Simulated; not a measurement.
## Lattice dynamics of Bi2Te3 (Tellurobismuthite, R-3m)

Wanted: phonon frequencies of Bi2Te3 (Tellurobismuthite, R-3m) and what follows from them.

Program: an electronic-structure code. Level of theory: DFT PBEsol, scalar-relativistic, plane waves, PAW; PAW set soft_1. Results are calculated unless marked as measured.

**Measured values to reproduce.**

“Magnetic Transition to Antiferromagnetic Phase in Gadolinium Substituted Topological Insulator Bi2Te3” (2015, pmc:4431390) quotes from earlier work for Bi2Te3, rhombohedral Bi2Te3 type (hexagonal axes) (literature value for undoped Bi2Te3): lattice constant a (a, hexagonal cell) 4.383 Å [Cited literature experimental value, quoted in the theory part as input to the …]; lattice constant c (c, hexagonal cell) 30.487 Å [Cited literature experimental value, quoted in the theory part as input to the …].

“Metavalently bonded tellurides: the essence of improved thermoelectric performance in elemental Te” (2024, pmc:11014947) reports for Bi2Te3, rhombohedral, by FTIR optical absorption (individual Bi2Te3, 300 K): band gap (indirect optical gap from Tauc plot) 0.14 eV [Tauc-plot optical gap of a polycrystalline sample; carrier density not given …].

“Phonon mode calculations and Raman spectroscopy of the bulk-insulating topological insulator BiSbTeSe2” (2018, arxiv:1811.12168) quotes from earlier work for Bi2Te3, tetradymite (bulk crystal): Raman mode (Eg (low)) 35.8 cm⁻¹ [comparison value; measurement temperature not stated]; Raman mode (A1g (low)) 62.5 cm⁻¹ [comparison value; measurement temperature not stated]; Raman mode (Eg (high)) 103 cm⁻¹ [comparison value; measurement temperature not stated]; Raman mode (A1g (high)) 134 cm⁻¹ [comparison value; measurement temperature not stated].

“Revealing electrically undetectable room temperature surface-mobility of bulky topological insulators by spectroscopic techniques” (2019, arxiv:1905.01429) reports for Bi2Te3, rhombohedral tetradymite, by terahertz time-domain spectroscopy (single crystal cleaved to 6 micrometre thickness, 300 K): infrared mode (Eu infrared-active phonon (alpha phonon), TO at Gamma) 1.7 THz [Asymmetric Fano-like line; bulk spectrum extracted by transfer-matrix modelling of …].

## (1) Set-up

Symmetry: R-3m, No. 166, trigonal system. Conventional cell: a = 4.386 Å, b = 4.386 Å, c = 30.497 Å, α = 90.00°, β = 90.00°, γ = 120.00°. Nearest to Bi lie 6 Te at 3.07 to 3.25 Å. Te has 6 Bi at 3.25 Å nearest. Nearest to Te lie 3 Bi at 3.07 Å. Farther neighbours and most contacts between anions are not listed.

## (2) Relaxation

The cell and atoms are relaxed, since residual forces and stress would shift the frequencies.

input.yaml reads:

```yaml
crystal:
  lattice:
    - [2.193, 1.2661291403, 10.1656666667]
    - [-2.193, 1.2661291403, 10.1656666667]
    - [0.0, -2.5322582807, 10.1656666667]
  atoms:
    - { symbol: Bi, position: [0.4, 0.4, 0.4] }
    - { symbol: Bi, position: [0.6, 0.6, 0.6] }
    - { symbol: Te, position: [0.0, 0.0, 0.0] }
    - { symbol: Te, position: [0.2095, 0.2095, 0.2095] }
    - { symbol: Te, position: [0.7905, 0.7905, 0.7905] }
kpoints:
  mp_grid: { grid: [9, 9, 9] }
hamiltonian:
  xc: pbesol
  pseudopotentials: { kind: paw, paw: { folder: soft_1 }, xc_functional: pbe }
scf:
  occupations: { method: gaussian, width: 0.01 }
output:
  forces: true
  stress: true
  eigenvalues: true
  write_density: true
  write_potential: true
  elf: true
  volumetric_format: npy
relax:
  adjacent_minimum: "off"
  f_tol: 0.005
  max_steps: 80
  cell: { stress_tol: 0.05 }
```

Started as:

```
$ dft run input.yaml --threads 8 --pin off --max-ram 15360MiB --backend cpu --events-out ev --progress --plain --runs-dir out
```

Numbers of over 12 decimals in the logs are rounded to 6 here.

Output:

```text
basis.fft_grid_basis auto: the FFT boxes are laid along the combinations [[1, -1, 0], [0, 1, 0], [0, -1, 1]] of the cell's own vectors, 4.386, 10.476 and 4.386 Å long. The dense box has 30×72×30 points. Along the cell's own vectors, as sized, it would have 72×72×72, 5.76 times as many. Of the 12 symmetry operations that the crystal satisfies within crystal.symmetry.tolerance (time reversal apart; of a slab, those tha [...]
Engine: dft, aarch64-unknown-linux-gnu
Pseudopotentials: kind: paw
Pseudopotential: Bi, paw, valence charge 15, recommended cutoff 420 eV (normal), soft_1/Bi.paw
Pseudopotential: Te, paw, valence charge 16, recommended cutoff 420 eV (normal), soft_1/Te.paw
Functional definition: PBEsol
  exchange = pbesol_x
  correlation = pbesol_c
Crystal: 5 atoms, lattice volume = 169.357 Å³
Basis set: ecut = 420 eV, 3345 PW (Γ), FFT grids on a1−a2, a2, −a2+a3, exchange–correlation on 60×144×60 points (8 copies of the dense FFT grid, shifted against one another)
Bands: 47, of which v1, the nominal top of the filled ones, is band 39 counted from 1 (38 counted from 0)
Symmetry: 12 space group operations
Space group: R-3m (ITA 166), of the structure as read, at distance tolerance 5.5e-5 Å
k-points: 85 of 729
Non-local potential: Bi, projectors of the file, l = 0: 2, l = 1: 2, l = 2: 2, l = 3: 1
Non-local potential: Te, projectors of the file, l = 0: 2, l = 1: 2, l = 2: 2, l = 3: 1
PAW form: soft (Blöchl's): semilocal exchange-correlation on the pseudo side does not see the compensation charge
PAW frozen core: Bi, regenerated for the run's functional, and the local potential with it (the file was generated under x = pbe(κ = 0.804, μ = 0.219515), c = pbe(β = 0.066725))
PAW frozen core: Te, regenerated for the run's functional, and the local potential with it (the file was generated under x = pbe(κ = 0.804, μ = 0.219515), c = pbe(β = 0.066725))
PAW one-centre angular grid: Bi, 590 points (default); XC on 64 Gauss nodes
PAW one-centre angular grid: Te, 590 points (default); XC on 64 Gauss nodes
Initial density: superposition of atomic densities (chi_scale 0.1, normalization cell, long waves kept (reshape's long-wave potential 0.06 eV rms))
[...]
SCF 4 converged in 6 iterations: F = -45194.855534 eV  dr2 = 1.48e-11
relax step   4: F+E_penalty+E_count = -45194.85553352 eV  Δ(F+E_penalty+E_count) = +1.874e-4 eV  max|allowed force component| = 2.580e-4 eV/Å  Δτ_max = 0.0000 Å  P = -0.012 GPa  Ω = 168.032 Å³  stress off target by 1.49e-2 GPa  SCF on the basis re-selected at this cell (its energy is not comparable with the rows above)  (6 SCF iters)
basis re-selected at this cell: Δ(F+E_penalty+E_count) = +1.874e-4 eV, ΔP = -0.000 GPa vs the last step (what re-selecting the basis moved, of the pressure what is left beyond the Pulay correction that the steps carried, after the strain that the cell walked since its last selection, with what the two solves' SCF thresholds leave and, on support functions, any second-order correction that the steps lacked; it is no m [...]
SCF converged after 6 iterations
Free energy (F): -45194.855534 eV
Harris-Foulkes:  -45194.855534 eV  (|F-HF|=1.46e-11)
Internal energy: -45194.855534 eV  (E = F + TS)
E sigma→0 (E₀):  -45194.855534 eV
Fermi energy:    9.377116 eV
--- Per-component energies (eV) ---
  E_band       = -991.535956
  E_kinetic    = 1022.850637
  E_local      = -7557.094313  (includes V_loc(G=0)·N_el)
  E_nonlocal   = 1025.846811
  E_hartree    = 3429.934717
  E_xc         = -667.134488
  E_vxc        = -569.427276  (∫ρ·V_xc dr)
  E_paw        = -34795.419766  (= ΣΔE_a)
  E_vpaw       = -1773.581815  (= ΣTr[D̂ρ^β])
  E_aug_tail   = 0.000658  (compensation charges beyond the density's cutoff)
  E_ewald      = -7655.143811
  E_core_change = 1.304022  (= ΣΔE_core)
  E_smearing   = -0.000000  (= −TS)
  E_closure    = -0.000000  (closes the sum)
  Σ components = -45194.855534   (vs F -45194.855534, Δ=0.00e0)
--- Forces (eV/Å), atoms counted from 1 ---
  atom   1  Bi     0.00000000     0.00000000    -0.00025796
  atom   2  Bi    -0.00000000    -0.00000000     0.00025796
  atom   3  Te     0.00000000     0.00000000    -0.00000000
  atom   4  Te     0.00000000     0.00000000    -0.00018932
  atom   5  Te    -0.00000000    -0.00000000     0.00018932
  max |Σ_I F_I| component: 2.71e-20 eV/Å
--- Stress (GPa, compression-positive) ---
       -0.010792       0.000000      -0.000000
        0.000000      -0.010792       0.000000
       -0.000000       0.000000      -0.014861
  P = ⅓ Tr σ = -0.0121 GPa (-0.121 kbar)
--- Band table (eV; the first three rows and the last of 85) ---
  k-point 0: bands = [... 35 lower, 7.5475, 8.3881, 8.3881, 9.2685, 9.4857, 9.9091, 9.9091, 11.1921, ... 4 higher]
  k-point 1: bands = [... 35 lower, 7.9058, 8.1330, 8.3966, 8.4656, 10.2948, 10.4433, 10.7055, 11.0673, ... 4 higher]
  k-point 2: bands = [... 35 lower, 7.4215, 8.2597, 8.4023, 8.7593, 10.2995, 10.6597, 10.8103, 11.6142, ... 4 higher]
  k-point 84: bands = [... 35 lower, 7.4227, 8.4549, 8.4955, 8.9987, 9.8758, 10.2223, 10.3773, 11.3251, ... 4 higher]
--- Relaxed structure (3 steps of the walk, 3 accepted, 1 SCFs on fresh bases) ---
  F+E_penalty+E_count = -45194.85553352 eV   max|allowed force component| = 2.580e-4 eV/Å   (the final SCF, on the basis selected at the relaxed cell)
  cell:  # Å, volume = 168.0319 Å³
    - [2.191101, 1.265033, 10.103600]
    - [-2.191101, 1.265033, 10.103600]
    - [0, -2.530066, 10.103600]
  atoms:
    - { symbol: Bi, position: [0.399857, 0.399857, 0.399857] }
    - { symbol: Bi, position: [0.600143, 0.600143, 0.600143] }
    - { symbol: Te, position: [0, 0, 0] }
    - { symbol: Te, position: [0.209980, 0.209980, 0.209980] }
    - { symbol: Te, position: [0.790020, 0.790020, 0.790020] }
```

Wall time 22 s (8 threads of Arm Neoverse V2, shared host); peak memory 0.95 GiB.

Step by step:

```
step  energy less that of the first step (eV)  largest force component (eV/Å)  pressure (GPa)  volume (Å³)
   1                                   0.0000                          0.1219           -0.58       169.36
   2                                  -0.0012                          0.1236            0.56       166.68
   3                                  -0.0048                          0.0002           -0.01       168.03
  4*                                  -0.0046                          0.0003           -0.01       168.03
```

Relaxation steps marked * repeat the geometry before them on a plane-wave basis chosen anew for their cell, so energy and pressure can jump there.

Forces are held to the 12 operations that the run works with; a distortion that breaks them can't arise in this run.

```
conventional cell, symmetrised  before   after  change
                         a (Å)   4.386   4.382  -0.1 %
                         b (Å)   4.386   4.382  -0.1 %
                         c (Å)  30.497  30.311  -0.6 %
              volume (Å³/atom)   33.87   33.61  -0.8 %
```

The atoms that moved most (Å, as changes of fractional coordinates times the final cell):

| atom | dx | dy | dz | length |
| --- | --- | --- | --- | --- |
| Te5 | 0.000 | 0.000 | -0.015 | 0.015 |
| Te4 | 0.000 | 0.000 | 0.015 | 0.015 |

The relaxed structure:

```xyz
5
Lattice="2.1911 1.2650 10.1036 -2.1911 1.2650 10.1036 0.0000 -2.5301 10.1036" Properties=species:S:1:pos:R:3 pbc="T T T"
Bi    0.0000    0.0000   12.1200
Bi    0.0000    0.0000   18.1908
Te    0.0000    0.0000    0.0000
Te    0.0000    0.0000    6.3646
Te    0.0000    0.0000   23.9462
```

Numbers from this step:

```
pressure           : -0.01215 GPa
gap on the k-mesh  : 0.2172 eV
volume per atom    : 33.61 Å³
direct gap on mesh : 0.2172 eV
```

Valence density in the ac plane of the conventional cell at fractional y = 0.000, with atoms of Bi and Te within 0.2 Å of it. It is the smooth field of the valence electrons, not physical close to the nuclei.

Ten steps, logarithmic in the rise over the least value, from '_' (0.02 × 1e0 e/Å³) to '@' (7.87 × 1e0 e/Å³), each cell a mean:
```
%%##++--::..........::==**%%
..........::::::::::........
______....::----::::..______
............::::............
@@%%++--::..______..::==##@@
@@%%++--::........::--==**%%
..........::::::::::........
______....::::::::::..______
==--::::..::::::::::::::--==
@@%%##==::..........--++##@@
====--::::::::::::::::::--==
________....::::......______
________....::::::....______
**++==::::::::::::::::--==++
@@%%**==::..........--++##@@
--::::....::::::::::....::--
______....::::::::::..______
..........::::::::::........
@@%%**--::........::--==##@@
%%##++--::..______..::==**%%
______......::::::....______
______....::----::::..______
..........::::::::::........
@@%%**--::........::--==##@@
```
Columns run along a (4.4 Å), rows up along c (30.3 Å), edges of the conventional cell, whose origin can differ from the input's. Atoms in or near the plane, at fractional coordinates: Bi at (0.00, 0.40), Bi at (0.00, 0.60), Te at (0.00, 0.00), Te at (0.00, 0.21), Te at (0.00, 0.79).

ELF in the ac plane of the conventional cell at fractional y = 0.000, with atoms of Bi and Te within 0.2 Å of it. It is the smooth field of the valence electrons, not physical close to the nuclei.

Ten even steps from '0' (0.03) to '9' (0.59), each cell a mean:
```
56897422368875
33223455543223
00146899985200
43334688753234
46897410269975
45798533479864
33333455443333
00136889875200
44445788865444
33665322245653
44457899986544
00124667653100
00135778764200
44556888876554
34664322235653
43346899875434
00135788764200
44434455443444
34799532479853
67887311258986
22235799864222
00136899875200
44333455543334
35798521369864
```
Columns run along a (4.4 Å), rows up along c (30.3 Å), edges of the conventional cell, whose origin can differ from the input's. Atoms in or near the plane, at fractional coordinates: Bi at (0.00, 0.40), Bi at (0.00, 0.60), Te at (0.00, 0.00), Te at (0.00, 0.21), Te at (0.00, 0.79).

Electrostatic potential energy in the ac plane of the conventional cell at fractional y = 0.000, with atoms of Bi and Te within 0.2 Å of it. With pseudopotentials it is smooth inside the atoms' cores, unlike the true potential.

Values in eV, 24 rows by 14 columns, each cell a mean:
```
 -4  -7  -8   3  10  11  11  11  11  11   8  -2 -10  -5
 12  12  12  11  10   8   6   6   7   9  11  12  12  12
 13  13  13  12  11   9   8   7   8  10  11  12  13  13
 12  12  13  13  12  11  10  10  11  12  12  13  12  12
 -3  -8 -10   2  10  12  13  13  13  11   7  -4 -11  -4
 -4  -8  -9   2   9  10  10  10  10  10   7  -3 -11  -5
 12  12  12  11  10   8   6   6   7   9  11  12  12  12
 13  13  13  12  11  10   9   8   9  10  12  13  13  13
 -1   2   6   9  11  10  10  10  10  11  10   8   4   0
-27 -27 -24  -6   7  11  12  12  11   9   3 -15 -26 -27
 -3  -1   4   8  10  10   9   9   9  10  10   7   2  -3
 13  13  13  13  12  11  10  10  11  12  13  13  13  13
 13  13  13  13  12  11  10   9  10  11  12  13  13  13
 -9  -6   0   7  10  10  10   9  10  10   9   4  -3  -8
-27 -26 -22  -5   7  11  12  12  12   9   3 -14 -25 -27
  4   6   9  10  11  10   9   9  10  11  11  10   8   5
 13  13  13  12  11  10   9   8   9  11  12  13  13  13
 11  11  11  11  10   8   6   6   7   9  10  11  11  11
 -3  -8 -13   0   9  11  11  11  11  10   6  -7 -14  -4
 -4  -7  -6   5  11  12  13  13  13  12   9   0  -8  -5
 13  13  13  13  12  11  10   9  10  11  12  13  13  13
 13  13  13  12  11   9   8   7   8  10  11  12  13  13
 11  11  11  11  10   8   7   6   7   9  10  11  11  11
 -3  -8 -12   1   9  11  12  12  12  11   7  -6 -12  -4
```
Columns run along a (4.4 Å; values clipped at the 3rd and 97th percentile), rows up along c (30.3 Å), edges of the conventional cell, whose origin can differ from the input's. Atoms in or near the plane, at fractional coordinates: Bi at (0.00, 0.40), Bi at (0.00, 0.60), Te at (0.00, 0.00), Te at (0.00, 0.21), Te at (0.00, 0.79).

In this step the volume went from 33.87 to 33.61 Å³/atom.

## (3) Relaxing to small forces for the phonons

Phonons need a cell at rest on their own settings, so the relaxation is repeated with tight tolerances on forces and stress, using the mesh and the filling of the phonon run that follows.

input.yaml, the sections that differ from step 2:

```yaml
crystal:
  lattice:
    - [2.1911013964, 1.265032981, 10.1035999089]
    - [-2.1911013964, 1.265032981, 10.1035999089]
    - [0.0, -2.5300659621, 10.1035999089]
  atoms:
    - { symbol: Bi, position: [0.399857028, 0.399857028, 0.399857028] }
    - { symbol: Bi, position: [0.600142972, 0.600142972, 0.600142972] }
    - { symbol: Te, position: [0.0, 0.0, 0.0] }
    - { symbol: Te, position: [0.209979582, 0.209979582, 0.209979582] }
    - { symbol: Te, position: [0.790020418, 0.790020418, 0.790020418] }
output:
  forces: true
  stress: true
  eigenvalues: true
relax:
  adjacent_minimum: "off"
  f_tol: 0.001
  max_steps: 60
  cell: { stress_tol: 0.01 }
# kpoints, hamiltonian, scf: as in step 2
```

Output:

```text
[...]
Crystal: 5 atoms, lattice volume = 168.032 Å³
Basis set: ecut = 420 eV, 3297 PW (Γ), FFT grids on a1−a3, a2−a3, a3, exchange–correlation on 60×60×144 points (8 copies of the dense FFT grid, shifted against one another)
Bands: 47, of which v1, the nominal top of the filled ones, is band 39 counted from 1 (38 counted from 0)
Symmetry: 12 space group operations
[...]
cell:  # Å, volume = 167.9722 Å³
    - [2.190922, 1.264930, 10.101659]
    - [-2.190922, 1.264930, 10.101659]
    - [0, -2.529859, 10.101659]
  atoms:
    - { symbol: Bi, position: [0.399864, 0.399864, 0.399864] }
    - { symbol: Bi, position: [0.600136, 0.600136, 0.600136] }
    - { symbol: Te, position: [0, 0, 0] }
    - { symbol: Te, position: [0.209960, 0.209960, 0.209960] }
    - { symbol: Te, position: [0.790040, 0.790040, 0.790040] }
[key lines of the parts left out:]
SCF converged after 8 iterations
Free energy (F): -45194.855536 eV
Fermi energy:    9.383014 eV
P = ⅓ Tr σ = 0.0007 GPa (0.007 kbar)
```

It took 18 s on 8 threads; peak memory 0.94 GiB; 2.3 min of CPU time.

Little changed from the start: no atom moved by 0.005 Å and no cell edge by 0.1 %.

This step gave:

```
pressure           : 6.60e-4 GPa
gap on the k-mesh  : 0.2166 eV
volume per atom    : 33.59 Å³
direct gap on mesh : 0.2166 eV
```

The largest force component left is 0.32 meV/Å and the pressure is 0.001 GPa, within the tolerances set. The cell now holds 33.59 Å³/atom.

(Continued in part 2 of 2.)

[Logs are printed without paths, hosts, clocks, repeated set-up lines and the standing remarks that a program may print on its own settings, such as how far it seeks lower states.]

[Hosts, paths, dates, database ids (printed as entryN), source tags and the programs' standing remarks are cut or masked in the printed files.]
